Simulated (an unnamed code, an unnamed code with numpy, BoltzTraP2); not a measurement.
# What limits the mobility in BAs

Estimate the carrier mobilities of BAs from masses, dielectric constants, phonons and deformation potentials.

Main program and level: unnamed code; DFT LDA, scalar-relativistic, plane waves, PAW.

Experimental background.

“Basic Physical Properties of Cubic Boron Arsenide” (2019, arxiv:1911.11281) reports for BAs, zinc blende, by UV-visible absorption (single crystal grown by chemical vapor transport, 300 K): band gap (indirect optical gap from absorption edge) 1.82 eV [room-temperature optical absorption edge, not a zero-temperature fundamental gap].

## 1. The starting structure

The structure is cubic, space group F-43m (No. 216). Conventional cell: a = 4.777 Å, b = 4.777 Å, c = 4.777 Å, α = 90.00°, β = 90.00°, γ = 90.00°. Nearest to B lie 4 As at 2.07 Å. Nearest to As lie 4 B at 2.07 Å. Farther neighbours are not listed.

## 2. Run at the given cell

The cell keeps its given size, so that the results do not carry the functional's error in volume. Symmetry or small forces leave the ions in place.

File input.yaml:

```yaml
crystal:
  lattice:
    - [0.0, 2.3885, 2.3885]
    - [2.3885, 0.0, 2.3885]
    - [2.3885, 2.3885, 0.0]
  atoms:
    - { symbol: B, position: [0.0, 0.0, 0.0] }
    - { symbol: As, position: [0.75, 0.75, 0.75] }
kpoints:
  mp_grid: { grid: [10, 10, 10] }
hamiltonian:
  xc: lda
scf:
  occupations: { method: gaussian, width: 0.02 }
output:
  forces: true
  stress: true
  eigenvalues: true
  populations: true
```

The run is started by

```console
> dft run input.yaml --threads 4 --pin off --max-ram 9216MiB --backend cpu --events-out ev --progress --plain --runs-dir out
```

Numbers of over 12 decimals in the logs are rounded to 6 here.

What it wrote:

```text
Engine: dft, aarch64-unknown-linux-gnu
Pseudopotentials: kind: paw
Pseudopotential: B, paw, valence charge 3, recommended cutoff 420 eV (normal), B.paw
Pseudopotential: As, paw, valence charge 15, recommended cutoff 420 eV (normal), As.paw
Functional definition: SPW92
  exchange = slater_x
  correlation = pw_c
Crystal: 2 atoms, lattice volume = 27.252 Å³
Basis set: ecut = 420 eV, 531 PW (Γ)
[...]
k-point 1: bands = [... 5 lower, -4.3873, 9.4512, 10.5398, 10.5398, 14.2244, 14.4895, 14.4895, 16.3644]
  k-point 2: bands = [... 5 lower, -3.9050, 7.0942, 9.9673, 9.9673, 14.0121, 15.2045, 15.2045, 17.9550]
  k-point 46: bands = [... 5 lower, -0.2925, 2.8551, 5.4769, 5.7304, 15.3352, 15.6152, 18.6440, 18.6775]
--- Löwdin populations: 2 sites ---
  site symbol       q [e]
     0      B      3.5644
     1     As     14.3988
  spilling = 0.002042 (of n_electrons = 18.000000)
[key lines of the parts left out:]
SCF converged after 6 iterations
Free energy (F): -4923.519197 eV
Fermi energy:    11.405163 eV
P = ⅓ Tr σ = -3.9275 GPa (-39.275 kbar)
```

It took 0.74 s on 4 threads of Arm Neoverse V1, shared host; peak memory 0.3 GiB.

This step gave:

| Quantity | Value |
| --- | --- |
| free energy | -4923.5192 eV |
| pressure | -3.928 GPa |
| energy per atom | -2461.7596 eV |
| volume per atom | 13.63 Å³ |
| VBM k | 0, 0, 0 |
| CBM k | 0, 0.4, 0.4 |
| gap on the ground-state mesh | 1.129 eV |
| direct gap on the ground-state mesh | 3.253 eV |

At this level the gap is 1.13 eV on the k-mesh of the self-consistent run, which can miss the band edges.

## 3. Effective masses

Central differences along 13 directions give the curvature at each extremum. Two step lengths are used, which the caption names.

input.yaml, the sections that differ from step 2:

```yaml
scf:
  occupations: { method: gaussian, width: 0.01 }
  n_extra_bands: 8
output:
  eigenvalues: true
  eigenstates:
    kpoints:
      - [0.0, 0.400286844, 0.400286844]
      - [0.0, 0.403327977, 0.403327977]
      - [0.003041133, 0.400286844, 0.403327977]
      - [0.003041133, 0.403327977, 0.400286844]
      - [0.002150406, 0.40243725, 0.404587655]
      - [-0.002150406, 0.40243725, 0.400286844]
      - [0.002150406, 0.404587655, 0.40243725]
      - [-0.002150406, 0.400286844, 0.40243725]
      [... 98 more points cut here ...]
checkpoint:
  read: start.run
  write: ck
  compress: false
  write_wavefunctions: false
  write_every: 100000
# crystal, kpoints, hamiltonian: as in step 2
```

What it wrote:

```text
[...]
Crystal: 2 atoms, lattice volume = 27.252 Å³
Basis set: ecut = 420 eV, 531 PW (Γ)
Bands: 17, of which v1, the nominal top of the filled ones, is band 9 counted from 1 (8 counted from 0)
Symmetry: 24 space group operations
[...]
k-points: 47 of 1000 (time reversal used)
[...]
--- Band table (eV; the first three rows and the last of 47) ---
  k-point 0: bands = [... 5 lower, -4.5508, 10.8406, 10.8406, 10.8406, 14.0938, 14.0938, 14.0938, 15.4874, ... 4 higher]
  k-point 1: bands = [... 5 lower, -4.3873, 9.4512, 10.5398, 10.5398, 14.2244, 14.4895, 14.4895, 16.3644, ... 4 higher]
  k-point 2: bands = [... 5 lower, -3.9050, 7.0942, 9.9673, 9.9673, 14.0121, 15.2045, 15.2045, 17.9550, ... 4 higher]
  k-point 46: bands = [... 5 lower, -0.2925, 2.8551, 5.4768, 5.7304, 15.3352, 15.6152, 18.6440, 18.6775, ... 4 higher]
[key lines of the parts left out:]
SCF converged after 2 iterations
Free energy (F): -4923.519197 eV
Fermi energy:    11.405250 eV
```

Wall time 1.4 s (4 threads); peak memory 0.29 GiB; 4.7 s of CPU time.

Numbers from this step:

* gap: 1.129 eV
* least direct gap at the extrema: 3.253 eV

Principal masses from central differences at 0.008 and 0.03 1/Å; none where several bands meet, where no mass tensor could be fitted or where the gap at the point is too small for a parabola. Band extrema:

```tsv
band	point	k1	k2	k3	valleys in the zone	degeneracy	E - E_VBM (eV)	direct gap there (eV)	m1 (m_e)	m2 (m_e)	m3 (m_e)	DOS mass of one valley (m_e)	conductivity mass (m_e)	non-parabolicity (1/eV)
conduction	Γ-X 0.80	0	0.4003	0.4003	6	1	1.129	4.974	0.214	0.214	1.11	0.371	0.293	-
valence	Γ	0	0	0	1	3	0	3.253	-	-	-	-	-	-
```

The refined gap is 1.129 eV, within a few meV of the value on the ground-state mesh. The valence top is threefold here, which spin–orbit coupling would split.

## 4. Deformation potentials

Levels of different cells share no zero. Differences between bands need none; single edges are taken against the potential at the nuclei and a deep semicore band.

This step: DFT LDA, scalar-relativistic, plane waves, PAW (unnamed code with numpy post-processing).

This step gave:

```
bulk modulus                            : 131 GPa
conduction volume potential             : -0.461 eV, from the deepest semicore band
valence volume potential                : -1.328 eV, from the deepest semicore band
C11                                     : 269.7 GPa
C12                                     : 61.4 GPa
C44                                     : 147.6 GPa
shear deformation potential b           : -3.225 eV (Bir-Pikus, valence band at Γ)
shear deformation potential d           : -4.333 eV (Bir-Pikus, valence band at Γ)
Ξu of the Δ valleys                     : 12.98 eV, Herring-Vogt Xi_u of that conduction valley
effective acoustic potentials           : 8.23, 6.93 eV, electrons and holes, as the scattering model takes them: the volume part, with a shear part where a uniaxial potential or b and d were obtained; below cubic symmetry the r.m.s. over the strain directions that were run, each counted once
volume deformation potential of the gap : 0.866 eV, dE_gap/dlnV
pressure coefficient of the gap         : -6.6 meV/GPa
```

Central differences at +-0.005; hydro per unit volume strain; trig: xy = yz = xz; mean over a degenerate set; potential at the nuclei: smooth potential under a Gaussian of 0.2 Å, mean over atoms; neither reference gives absolute potentials. Deformation, by row:

```tsv
strain	band	point	kx (Å⁻¹)	ky (Å⁻¹)	kz (Å⁻¹)	dE/d(strain), from the electrostatic potential at the nuclei (eV)	the same from the deepest semicore band (eV)	lowest branch less the mean (eV)	highest branch less the mean (eV)
hydro	conduction	Γ-X 0.80	1.053	0	0	1.558	-0.461	-	-
hydro	valence	Γ	0	0	0	0.691	-1.328	0	0
zz	conduction	Γ-X 0.80	1.053	0	0	-2.772	-4.779	-	-
zz	conduction	Γ-X 0.80	0	0	1.053	10.21	8.204	-	-
zz	valence	Γ	0	0	0	0.689	-1.318	-6.45	3.225
trig	conduction	Γ-X 0.80	1.053	0	0	0.053	0.048	-	-
trig	valence	Γ	0	0	0	0.007	0.002	-15.01	7.505
```

One per cent more volume, by uniform scaling, moves the gap of 1.13 eV by +9 meV.

## 5. Linear response at Γ

The response to fields and displacements at Γ gives ε∞, the Born charges and the optical modes.

This step: DFT LDA, scalar-relativistic, plane waves, PAW (unnamed code).

input.yaml, the sections that differ from step 3:

```yaml
scf:
  occupations: { method: fixed }
output:
  eigenvalues: true
phonons:
  method: dfpt
  dielectric: true
  rigid_motions: translations
# crystal, kpoints, hamiltonian: as in step 3
# checkpoint: removed
```

What it wrote:

```text
[...]
Crystal: 2 atoms, lattice volume = 27.252 Å³
Basis set: ecut = 420 eV, 531 PW (Γ), exchange–correlation on 48×48×48 points (8 copies of the dense FFT grid, shifted against one another)
Bands: 13, of which v1, the nominal top of the filled ones, is band 9 counted from 1 (8 counted from 0)
[... 1 set-up line as in the run before ...]
k-points: 171 of 1000 (irreducible under 4 space group operations, time reversal used)
[...]
optical modes at Γ + LO–TO along q̂ = [1.0000, 0.0000, 0.0000]:
      ω (cm⁻¹)  modes    IR ((D/Å)²/amu)
[...]
optical modes at Γ + LO–TO along q̂ = [0.0000, 1.0000, 0.0000]:
      ω (cm⁻¹)  modes    IR ((D/Å)²/amu)
        680.20      2             1.0253
        683.21      1             0.5126
  optical modes at Γ + LO–TO along q̂ = [0.0000, 0.0000, 1.0000]:
      ω (cm⁻¹)  modes    IR ((D/Å)²/amu)
        680.20      2             1.0253
        683.21      1             0.5126
[key lines of the parts left out:]
SCF converged after 7 iterations
Free energy (F): -4923.519197 eV
Fermi energy:    10.840593 eV
```

It took 15 s on 4 threads; peak memory 0.53 GiB.

Numbers from this step:

- CBM k: 0.4, 0, 0.4
- Γ frequencies: 0, 0, 0, 680.2, 680.2, 680.2 cm⁻¹ (negative: imaginary), no LO-TO term
- point group: -43m

ε∞:

```
9.77 0.00 0.00
0.00 9.77 0.00
0.00 0.00 9.77
```

ε₀ (ions relaxed, fixed cell):

```
9.86 0.00 0.00
0.00 9.86 0.00
0.00 0.00 9.86
```

Born charge (rows field, columns displacement) (e), principal values of the symmetric part by kind of site:

```tsv
atom	atoms with these values	low	middle	high	mean
B1	1	-0.4582	-0.4582	-0.4582	-0.4582
As2	1	0.4582	0.4582	0.4582	0.4582
```

In full for As2:

```
0.4582 0.0000 0.0000
0.0000 0.4582 0.0000
0.0000 0.0000 0.4582
```

Transverse modes. Infrared lines, with heights relative to the strongest:

```tsv
position (cm⁻¹)	label	IR intensity ((D/A)^2/amu), degenerate modes summed, relative
680	T2	100
```

No LO-TO term; unit eigenvectors of the mass-weighted matrix. The modes at Γ (shares of kinetic energy by element, %):

```tsv
mode	frequency (cm⁻¹)	symmetry	B %	As %
1	0.0	T2	13	87
2	0.0	T2	13	87
3	0.0	T2	13	87
4	680.2	T2	87	13
5	680.2	T2	87	13
6	680.2	T2	87	13
```

Displacements in mode 4 (680.2 cm⁻¹), the largest set to 1:
```
B1   0.00  1.00  0.00
As2  0.00 -0.14  0.00
```

The ions add only 0.09 to the dielectric constant, as the Born charges are small.

## 6. Models fed with these numbers

The masses and dielectric data now enter closed formulas: Feynman's polaron for polar coupling, and, with the potentials and the stiffness, relaxation times for acoustic, polar and impurity scattering.

This step: DFT LDA, scalar-relativistic, plane waves, PAW (unnamed code with numpy post-processing).

Numbers from this step:

| Quantity | Value |
| --- | --- |
| electron hydrogenic level | 41 meV, effective-mass donor or acceptor, conductivity mass and static constant |
| electron bohr radius | 17.8 Å |
| hole hydrogenic level | 39 meV, effective-mass donor or acceptor, conductivity mass and static constant |
| hole bohr radius | 18.7 Å |
| Fröhlich estimate of the gap shift | -1.2 meV, zero-point, weak-coupling estimate |
| Wannier exciton binding | 20.3, 20 meV, with eps_inf and with eps_static |

Parabolic valleys; elastic rates added, polar scattering with in-scattering (Rode's ladder). Electrons at 300 K, model:

```tsv
n = N_ionised (cm^-3)	mobility (cm²/Vs)	|S| (uV/K)	conductivity (S/cm)	power factor (uW/cm K²)
1.00e15	3650	1075	0.584	0.674
1.00e16	3000	893	4.8	3.83
1.00e17	1790	727	28.7	15.2
1.00e18	740	565	119	37.8
1.00e19	340	363	545	71.7
1.00e20	251	149	4030	89.5
```

Parabolic valleys; elastic rates added, polar scattering with in-scattering (Rode's ladder). Holes at 300 K, model:

```tsv
n = N_ionised (cm^-3)	mobility (cm²/Vs)	|S| (uV/K)	conductivity (S/cm)	power factor (uW/cm K²)
1.00e15	4710	1024	0.755	0.792
1.00e16	3780	844	6.05	4.31
1.00e17	2140	680	34.3	15.8
1.00e18	830	518	133	35.7
1.00e19	350	320	562	57.3
1.00e20	195	124	3120	48.3
```

Isotropic Froehlich model, one effective LO mode; binding, v, w, mass and radius near 0 K, while the mobility takes v and w at 300 K. Polarons, by row:

```tsv
carrier	Froehlich alpha	alpha hw (meV)	Feynman binding energy (meV)	v	w	model mass v²/w² (band masses)	radius (Å)	Hellwarth mobility at 300 K (cm²/Vs)
electron	0.00695	0.589	0.591	2.95	2.95	1	341	32600
hole	0.00721	0.61	0.613	2.95	2.95	1	323	33100
```

300 K, model. The mobility by carriers; values in cm²/Vs:

```tsv
carriers (cm^-3)	electron, mobility	hole, mobility
1.0e15	3650	4710
1.0e16	3000	3780
1.0e17	1790	2140
1.0e18	740	830
1.0e19	340	350
1.0e20	251	195
```

Models at n = N_ionised = 1e16 cm^-3; no intervalley or optical deformation scattering. The electron mobility by temperature; values in cm²/Vs:

```tsv
temperature (K)	Hellwarth polaron	acoustic	polar optical	impurity	total
100	8.9e6	21600	7.1e7	12600	6050
150	4.9e5	11700	2.8e6	20100	5420
200	1.2e5	7620	5.3e5	28200	4490
300	32600	4150	91200	46200	3000
400	17400	2690	35200	66000	2110
500	12000	1930	19400	87400	1570
700	7790	1160	9840	1.3e5	983
```

Models at n = N_ionised = 1e16 cm^-3; no intervalley or optical deformation scattering. Hole mobility against temperature; values in cm²/Vs:

```tsv
temperature (K)	Hellwarth polaron	acoustic	polar optical	impurity	total
100	9.0e6	28600	7.2e7	13600	7090
150	4.9e5	15600	2.8e6	21600	6590
200	1.2e5	10100	5.4e5	30400	5560
300	33100	5510	92300	49800	3780
400	17600	3580	35700	71300	2670
500	12200	2560	19700	94400	1990
700	7910	1550	9960	1.4e5	1250
```

Formulas: α = (e²/4πε₀ħ)(1/ε∞ − 1/ε₀)√(m/2ħω) with the density-of-states mass of one valley; Feynman's variational v and w at temperature (Ōsaka), with Hellwarth's mobility on the conductivity mass; acoustic rate ∝ D² kT g(E)/C; Brooks–Herring impurities; elastic rates added at each energy, and the polar term solved with its in-scattering on Rode's ladder of energies E ± ħω; hydrogenic level 13.6 eV · m/ε₀² on the conductivity mass. The relaxation-time rows were computed again from the same inputs, since a first pass had left out the in-scattering and read low.

The models took:

| Item | Value |
| --- | --- |
| masses from | DFT LDA, scalar-relativistic, plane waves, PAW  |
| coupling from | DFT LDA, scalar-relativistic, plane waves, PAW  |
| ε∞ | 9.773  |
| ε static | 9.86  |
| LO energy | 84.71 meV, effective (Hellwarth-Biaggio B) |
| longitudinal modulus | 304.5 GPa |
| potential reference | deepest semicore band  |
| electron DOS mass | 0.371 m_e, one valley and band |
| electron conductivity mass | 0.293 m_e |
| electron valleys or bands | 6  |
| electron deformation potential | 8.23 eV (0.5 at least) |
| hole DOS mass | 0.399 m_e, one valley and band |
| hole conductivity mass | 0.279 m_e |
| hole valleys or bands | 3  |
| hole deformation potential | 6.93 eV (0.5 at least) |

## 7. What came out

| Quantity | Value |
| --- | --- |
| electron polaron | α = 0.00695, binding 0.591 meV, Hellwarth mobility (polar modes) 32600 cm²/Vs at 300 K |
| hole polaron | α = 0.00721, binding 0.613 meV, Hellwarth mobility (polar modes) 33100 cm²/Vs at 300 K |
| electron mobility, model, 300 K, 1e17 cm⁻³ | 1790 cm²/Vs |
| hole mobility, model, 300 K, 1e17 cm⁻³ | 2140 cm²/Vs |
| electron hydrogenic level | 41 meV, effective-mass donor or acceptor, conductivity mass and static constant |
| electron bohr radius | 17.8 Å |
| hole hydrogenic level | 39 meV, effective-mass donor or acceptor, conductivity mass and static constant |
| hole bohr radius | 18.7 Å |
| Fröhlich estimate of the gap shift | -1.2 meV, zero-point, weak-coupling estimate |
| Wannier exciton binding | 20.3, 20 meV, with eps_inf and with eps_static |

The relaxation-time mobilities include in-scattering, computed again from the inputs after a first pass without it. Both carriers couple weakly to the polar modes (α under 1), and a band picture holds. Two models stand side by side: the polaron model dresses the carrier and counts polar modes alone, while the relaxation-time model keeps the bare mass and adds acoustic and impurity scattering, so their mobilities need not agree. Hellwarth's formula also reads low where kT is well under the phonon energy, by about 3kT/2ħω. For electrons at 300 K and 1e16 cm⁻³ the acoustic scattering limits the model's mobility. For holes at 300 K and 1e16 cm⁻³ the acoustic scattering limits the model's mobility. These are closed-form models on parabolic, isotropic bands, good for trends. They leave out intervalley, optical deformation and piezoelectric scattering, so where polar coupling is weak the mobilities can be several times too high, for holes up to ten times. Semilocal functionals usually give gaps that are too small, and light masses that are too light along with them. Spin–orbit coupling is left out, which can shift and split bands of the heavier elements. The cell is held at the given size, where this functional leaves a pressure of -3.9 GPa; gaps, masses and elastic constants belong to that cell.

Calculation against experiment:

| quantity | measured | LDA |
| --- | --- | --- |
| band gap (least gap) (eV) | 1.82 | 1.13 (-0.69 eV) |

Measured values from arxiv:1911.11281 (2019).

How well it matches: The band gap is off by -0.69 eV: a clear miss. Local and semilocal functionals usually give gaps below the measured ones. An optical gap can lie under the band gap by the exciton's binding. Zero-point and thermal motion shift the measured gap.

[Launcher and loader lines and one remark on files are left out of these logs.]

[Logs are printed without paths, hosts, clocks, repeated set-up lines and the standing remarks that a program may print on its own settings, such as how far it seeks lower states.]

[Hosts, paths, dates, database ids (printed as entryN), source tags and the programs' standing remarks are cut or masked in the printed files.]
